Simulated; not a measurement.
# Tuning the hybrid under G0W0: TiO2 (Anatase)

Aim: G0W0 for TiO2 (Anatase) as the exact-exchange fraction of the start is raised.

Program: an electronic-structure code. Level of theory: G0W0 on a series of starts, plane waves, PAW. Results are calculated unless marked as measured.

**Experimental background.**

- Gap 3.2 eV: optical gap from Tauc plot; UV-visible absorption, Tauc plot; powder (multilayered microparticles from annealing Ti3C2Tx MXene in air at 550 C) (“Band Engineering versus Catalysis: Enhancing the Self-Propulsion of Light-Powered MXene-Derived Metal–TiO2 Micromotors To Degrade Polymer Chains”, 2023, pmc:10788834).

- Gap 3.98 eV: direct quasiparticle gap around Gamma; experiment quoted from earlier work; bulk crystal (anatase, value from earlier experiment) (quoted in “Giant exciton Mott density in anatase TiO2”, 2020, arxiv:2007.10051).

- Gap 3.18 ± 0.03 eV: direct optical gap from Kubelka-Munk plot; UV-Vis diffuse reflectance; 300 K; powder (“Effect of Ethylene Glycol: Citric Acid Molar Ratio and pH on the Morphology, Vibrational, Optical and Electronic Properties of TiO2 and CuO Powders Synthesized by Pechini Method”, 2022, pmc:9369947).

- Gap 3.17 eV: gap from valence band edge and flat band potential; valence-band XPS and Mott-Schottky plots; film (“Enhancement of Titania Photoanode Performance by Sandwiching Copper between Two Titania Layers”, 2020, pmc:7579609).

- Gap 3.22 eV: indirect optical gap from Tauc plot; UV-visible absorption, Tauc plot; film (“Electronic Structure Modulation from Configuring Anatase TiO2 into a Bicontinuous Mesostructure”, 2023, arxiv:2310.13306).

This is a selection; 13 further reports are not listed.

Most raw output is cut from this account.

In doubt: masses and optical values from hybrid runs of this build are listed as unsure, which bears on the screening that GW takes from such a start.

### 1. Set-up

Symmetry: I4_1/amd, No. 141, tetragonal system. Conventional cell: a = 3.784 Å, b = 3.784 Å, c = 9.515 Å, α = 90.00°, β = 90.00°, γ = 90.00°. Nearest to Ti lie 6 O at 1.93 to 1.98 Å. Nearest to O lie 3 Ti at 1.93 to 1.98 Å. Farther neighbours and most contacts between anions are not listed.

Coordinates:

```cif
data_structure
_symmetry_space_group_name_H-M 'P 1'
_symmetry_Int_Tables_number 1
_cell_length_a 5.4582
_cell_length_b 5.4582
_cell_length_c 5.4582
_cell_angle_alpha 139.435
_cell_angle_beta 139.435
_cell_angle_gamma 58.713
_cell_volume 68.13
loop_
_atom_site_label
_atom_site_type_symbol
_atom_site_fract_x
_atom_site_fract_y
_atom_site_fract_z
_atom_site_occupancy
Ti1 Ti 0.00000 0.00000 0.00000 1
Ti2 Ti 0.75000 0.25000 0.50000 1
O3 O 0.20810 0.20810 0.00000 1
O4 O 0.95810 0.45810 0.50000 1
O5 O 0.54190 0.04190 0.50000 1
O6 O 0.79190 0.79190 0.00000 1
```

The cell and positions come from the Crystallography Open Database and are kept as given unless a step says otherwise. The default PAW set here is soft_2. Its files were made with PBE.

### 2. Start PBE

Now the one-shot GW correction: screening in the RPA, then the self-energy of the levels asked for.

This step: G0W0 on PBE, plane waves, PAW.

File input.yaml:

```yaml
crystal:
  lattice:
    - [-1.8921, 1.8921, 4.7573]
    - [1.8921, -1.8921, 4.7573]
    - [1.8921, 1.8921, -4.7573]
  atoms:
    - { symbol: Ti, position: [0.0, 0.0, 0.0] }
    - { symbol: Ti, position: [0.75, 0.25, 0.5] }
    - { symbol: O, position: [0.2081, 0.2081, 0.0] }
    - { symbol: O, position: [0.9581, 0.4581, 0.5] }
    - { symbol: O, position: [0.5419, 0.0419, 0.5] }
    - { symbol: O, position: [0.7919, 0.7919, 0.0] }
kpoints:
  mp_grid: { grid: [6, 6, 6] }
hamiltonian:
  xc: pbe
scf:
  occupations: { method: fixed }
gw:
  n_empty_bands: 284
  ecut_chi: 150.0
  qp_bands: [v2, c2]
  qp_kpoints: band_edges
  screening: { model: contour_deformation }
```

Run with:

```
dft run input.yaml --threads 3 --pin off --max-ram 64512MiB --backend cuda --events-out ev --progress --plain --runs-dir out --devices 1 --max-vram 24GiB  # rebuilt from the run's record
```

Wall time 62 s (1 × NVIDIA H100 80GB HBM3 (shared by 3 runs) with 3 threads of AMD EPYC 7R13 (Zen 3), shared host); peak memory 1.8 GiB; 1.8 min of CPU time.

This step gave:

| Item | Value |
| --- | --- |
| bands summed | 308 |
| RPA ε∞ on this mesh (eigenvalues) | 6.010, 6.565, 6.565 |
| plane waves in the screening matrix | 293 |
| q-points in the mesh | 216 |
| G0W0 gap on the mesh | 3.621 eV |
| k of the valence top | 0, 0, -0.5 |
| k of the conduction bottom | 0, 0, 0 |
| starting gap on the mesh | 2.167 eV |
| Z at the valence top | 0.7077 |
| Z at the conduction bottom | 0.7302 |
| least direct G0W0 gap on the computed points | 3.954 eV |

The gap on the mesh goes from 2.17 eV to 3.62 eV, a correction of +1.45 eV. Between the two edge states, bare exchange in place of the xc potential would open the gap by 12.59 eV, and correlation takes back 11.13 eV.

### 3. Start PBE with 10 % exact exchange

The share of exact exchange in the start is moved, to follow start and result together. These starts are built on PBE, whatever the semilocal base run was.

This step: G0W0 on PBE (exact-exchange fraction 0.1), plane waves, PAW.

input.yaml: that of step 2 with these lines changed.

```diff
@@ -15,3 +15,3 @@
 hamiltonian:
-  xc: pbe
+  xc: { exchange: pbe, correlation: pbe, exx: { coeff: 0.1 } }
 scf:
```

Elapsed: 1.9 min, on 1 × NVIDIA H100 80GB HBM3 (shared by 3 runs) with 3 threads; peak memory 2.5 GiB; 2.6 min of CPU time.

This step gave:

| Property | Result |
| --- | --- |
| bands summed | 308 |
| RPA ε∞ on this mesh (eigenvalues) | 5.065, 5.413, 5.413 |
| plane waves in the screening matrix | 293 |
| q-points in the mesh | 216 |
| G0W0 gap on the mesh | 3.900 eV |
| k of the valence top | 0, 0, -0.5 |
| k of the conduction bottom | 0, 0, 0 |
| starting gap on the mesh | 3.022 eV |
| Z at the valence top | 0.7353 |
| Z at the conduction bottom | 0.7551 |
| least direct G0W0 gap on the computed points | 4.244 eV |

Against the run with 6×6×6 mesh, 284 empty bands, screening to 150 eV on PBE, the gap moves by +0.28 eV, while the start moved by +0.85 eV.

### 4. Start PBE with 15 % exact exchange

This step: G0W0 on PBE (exact-exchange fraction 0.15), plane waves, PAW.

input.yaml: that of step 3 with these lines changed.

```diff
@@ -15,3 +15,3 @@
 hamiltonian:
-  xc: { exchange: pbe, correlation: pbe, exx: { coeff: 0.1 } }
+  xc: { exchange: pbe, correlation: pbe, exx: { coeff: 0.15 } }
 scf:
```

Run time: 2 min. Hardware: 1 × NVIDIA H100 80GB HBM3 (shared by 3 runs) with 3 threads; peak memory 2.5 GiB; 2.9 min of CPU time.

Numbers from this step:

* bands summed: 308
* RPA ε∞ on this mesh (eigenvalues): 4.704, 4.983, 4.983
* plane waves in the screening matrix: 293
* G0W0 gap on the mesh: 4.030 eV
* k of the valence top: 0, 0, -0.5
* k of the conduction bottom: 0, 0, 0
* starting gap on the mesh: 3.471 eV
* least direct G0W0 gap on the computed points: 4.378 eV

Against the run with 6×6×6 mesh, 284 empty bands, screening to 150 eV on PBE with 10 % exact exchange, the gap moves by +0.13 eV, while the start moved by +0.45 eV.

### 5. Start PBE with 20 % exact exchange

This step: G0W0 on PBE (exact-exchange fraction 0.2), plane waves, PAW.

input.yaml: that of step 4 with these lines changed.

```diff
@@ -15,3 +15,3 @@
 hamiltonian:
-  xc: { exchange: pbe, correlation: pbe, exx: { coeff: 0.15 } }
+  xc: { exchange: pbe, correlation: pbe, exx: { coeff: 0.2 } }
 scf:
```

Run time: 85 s. Hardware: 1 × NVIDIA H100 80GB HBM3 (shared by 3 runs) with 3 threads; peak memory 2.5 GiB.

Numbers from this step:

```yaml
bands_summed: 308
rpa_eps_infinity_on_this_mesh_eigenvalues: 4.395, 4.621, 4.621
plane_waves_in_the_screening_matrix: 293
g0w0_gap_on_the_mesh: 4.155 eV
k_of_the_valence_top: 0, 0, -0.5
k_of_the_conduction_bottom: 0, 0, 0
starting_gap_on_the_mesh: 3.932 eV
least_direct_g0w0_gap_on_the_computed_points: 4.506 eV
```

Against the run with 6×6×6 mesh, 284 empty bands, screening to 150 eV on PBE with 15 % exact exchange, the gap moves by +0.12 eV, while the start moved by +0.46 eV.

### 6. Start PBE with 40 % exact exchange

This step: G0W0 on PBE (exact-exchange fraction 0.4), plane waves, PAW.

input.yaml: that of step 5 with these lines changed.

```diff
@@ -15,3 +15,3 @@
 hamiltonian:
-  xc: { exchange: pbe, correlation: pbe, exx: { coeff: 0.2 } }
+  xc: { exchange: pbe, correlation: pbe, exx: { coeff: 0.4 } }
 scf:
```

Run time: 73 s. Hardware: 1 × NVIDIA H100 80GB HBM3 (shared by 3 runs) with 3 threads; peak memory 2.5 GiB.

Numbers from this step:

```
bands summed                                 : 308
RPA ε∞ on this mesh (eigenvalues)            : 3.509, 3.607, 3.607
plane waves in the screening matrix          : 293
G0W0 gap on the mesh                         : 4.615 eV
k of the valence top                         : 0, 0, -0.5
k of the conduction bottom                   : 0, 0, 0
starting gap on the mesh                     : 5.903 eV
least direct G0W0 gap on the computed points : 4.978 eV
```

Against the run with 6×6×6 mesh, 284 empty bands, screening to 150 eV on PBE with 20 % exact exchange, the gap moves by +0.46 eV, while the start moved by +1.97 eV.

### 7. Start PBE with 90 % exact exchange

This step: G0W0 on PBE (exact-exchange fraction 0.9), plane waves, PAW.

input.yaml: that of step 6 with these lines changed.

```diff
@@ -15,3 +15,3 @@
 hamiltonian:
-  xc: { exchange: pbe, correlation: pbe, exx: { coeff: 0.4 } }
+  xc: { exchange: pbe, correlation: pbe, exx: { coeff: 0.9 } }
 scf:
```

Wall time 58 s (1 × NVIDIA H100 80GB HBM3 (shared by 3 runs) with 3 threads); peak memory 2.5 GiB; 99 s of CPU time.

This step gave:

- bands summed: 308
- RPA ε∞ on this mesh (eigenvalues): 2.435, 2.435, 2.436
- plane waves in the screening matrix: 293
- G0W0 gap on the mesh: 5.600 eV
- k of the valence top: 0, 0, -0.5
- k of the conduction bottom: 0, 0, 0
- starting gap on the mesh: 11.51 eV
- least direct G0W0 gap on the computed points: 5.995 eV

Against the run with 6×6×6 mesh, 284 empty bands, screening to 150 eV on PBE with 40 % exact exchange, the gap moves by +0.99 eV, while the start moved by +5.60 eV.

### 8. Start Hartree-Fock

This step: G0W0 on Hartree-Fock, plane waves, PAW.

input.yaml: that of step 7 with these lines changed.

```diff
@@ -15,3 +15,3 @@
 hamiltonian:
-  xc: { exchange: pbe, correlation: pbe, exx: { coeff: 0.9 } }
+  xc: hf
 scf:
```

Run time: 57 s. Hardware: 1 × NVIDIA H100 80GB HBM3 (shared by 3 runs) with 3 threads; peak memory 2.5 GiB; 1.7 min of CPU time.

This step gave:

- bands summed: 308
- RPA ε∞ on this mesh (eigenvalues): 2.289, 2.289, 2.298
- plane waves in the screening matrix: 293
- G0W0 gap on the mesh: 5.604 eV
- k of the valence top: 0, 0, -0.5
- k of the conduction bottom: 0, 0, 0
- starting gap on the mesh: 12.80 eV
- least direct G0W0 gap on the computed points: 6.020 eV

Against the run with 6×6×6 mesh, 284 empty bands, screening to 150 eV on PBE with 90 % exact exchange, the gap moves by +0.004 eV, while the start moved by +1.29 eV.

### 9. The series

All with 6×6×6 mesh, 284 empty bands, screening to 150 eV. The hybrids mix exact exchange into PBE; the row at zero is PBE, and that at one is Hartree-Fock, without correlation. Times are wall times on 1 × NVIDIA H100 80GB HBM3 (shared by 3 runs) with 3 threads of AMD EPYC 7R13 (Zen 3), shared host, good to a factor of about two.

| exact-exchange fraction | starting gap (eV) | G0W0 gap (eV) | shift (eV) | mean RPA ε∞ | time |
| --- | --- | --- | --- | --- | --- |
| 0 | 2.17 | 3.62 | +1.45 | 6.38 | 62 s |
| 0.1 | 3.02 | 3.90 | +0.88 | 5.30 | 1.9 min |
| 0.15 | 3.47 | 4.03 | +0.56 | 4.89 | 2 min |
| 0.2 | 3.93 | 4.15 | +0.22 | 4.55 | 85 s |
| 0.4 | 5.90 | 4.61 | −1.29 | 3.57 | 73 s |
| 0.9 | 11.51 | 5.60 | −5.91 | 2.44 | 58 s |
| 1 | 12.80 | 5.60 | −7.20 | 2.29 | 57 s |

The parts of the quasiparticle energy at the two band edges (eV; QP = start + Σx + Σc − Vxc):

| run | edge | start | Σx | Σc | Vxc | Z | QP |
| --- | --- | --- | --- | --- | --- | --- | --- |
| PBE | valence top | 7.29 | -25.81 | 4.55 | -20.94 | 0.71 | 6.97 |
| PBE | conduction bottom | 9.46 | -13.08 | -6.58 | -20.79 | 0.73 | 10.59 |
| Hartree-Fock | valence top | 2.57 | -26.31 | 2.98 | -26.30 | 0.87 | 5.55 |
| Hartree-Fock | conduction bottom | 15.37 | -10.64 | -4.23 | -10.65 | 0.89 | 11.15 |

For a hybrid start, Vxc holds its share of exact exchange.

### 10. Outcome

```json
{
 "PBE": "start 2.17 eV, G0W0 3.62 eV",
 "PBE with 10 % exact exchange": "start 3.02 eV, G0W0 3.90 eV",
 "PBE with 15 % exact exchange": "start 3.47 eV, G0W0 4.03 eV",
 "PBE with 20 % exact exchange": "start 3.93 eV, G0W0 4.15 eV",
 "PBE with 40 % exact exchange": "start 5.90 eV, G0W0 4.61 eV",
 "PBE with 90 % exact exchange": "start 11.51 eV, G0W0 5.60 eV",
 "Hartree-Fock": "start 12.80 eV, G0W0 5.60 eV",
 "known limits": "not at the basis limit"
}
```

What this shows: From 0 to 1 the starting gap changes by +10.63 eV and the G0W0 gap by +1.98 eV, while the mean ε∞ goes from 6.38 to 2.29. The correction changes sign near 0.23, where start and G0W0 agree at about 4.22 eV; one over ε∞ there is 0.23. Against experiment, by G0W0@PBE: the gap of 3.62 eV lies +0.42 eV from the measured 3.2 eV (optical, 2023); the direct gap of 3.95 eV lies −0.03 eV from the measured 3.98 eV (electronic, quoted 2020); the direct gap of 3.95 eV lies +0.77 eV from the measured 3.18 ± 0.03 eV (direct, 300 K, 2022); the gap of 3.62 eV lies +0.45 eV from the measured 3.17 eV (kind not stated, 2020); the gap of 3.62 eV lies +0.40 eV from the measured 3.22 eV (indirect, 2023). An exciton line or allowed optical edge lies below the quasiparticle gap by the binding energy; a forbidden edge can push the onset above it. The fundamental gap at the top of the series is 5.60 eV. These are gaps on a coarse mesh. The calculation has static nuclei and no excitons; a measured gap holds zero-point and thermal motion, which mostly lowers it. Bands and cutoff are finite, so the gap is not at the basis limit. The miss can reach some tenths of an eV and take either sign; the mesh is an error of its own.

[Paths, hosts, dates, memory and timing lines, banners, echoed tables and standing remarks are left out of the program output.]

[Logs are printed without paths, hosts, clocks, repeated set-up lines and the standing remarks that a program may print on its own settings, such as how far it seeks lower states.]

[Runs of the session that timed out or met a known fault of the program may be left out.]

[Cells called generated may have been cut or substituted from an entry of the Crystallography Open Database or the Materials Project.]

[Hosts, paths, dates, database ids (printed as entryN), source tags and the programs' standing remarks are cut or masked in the printed files.]
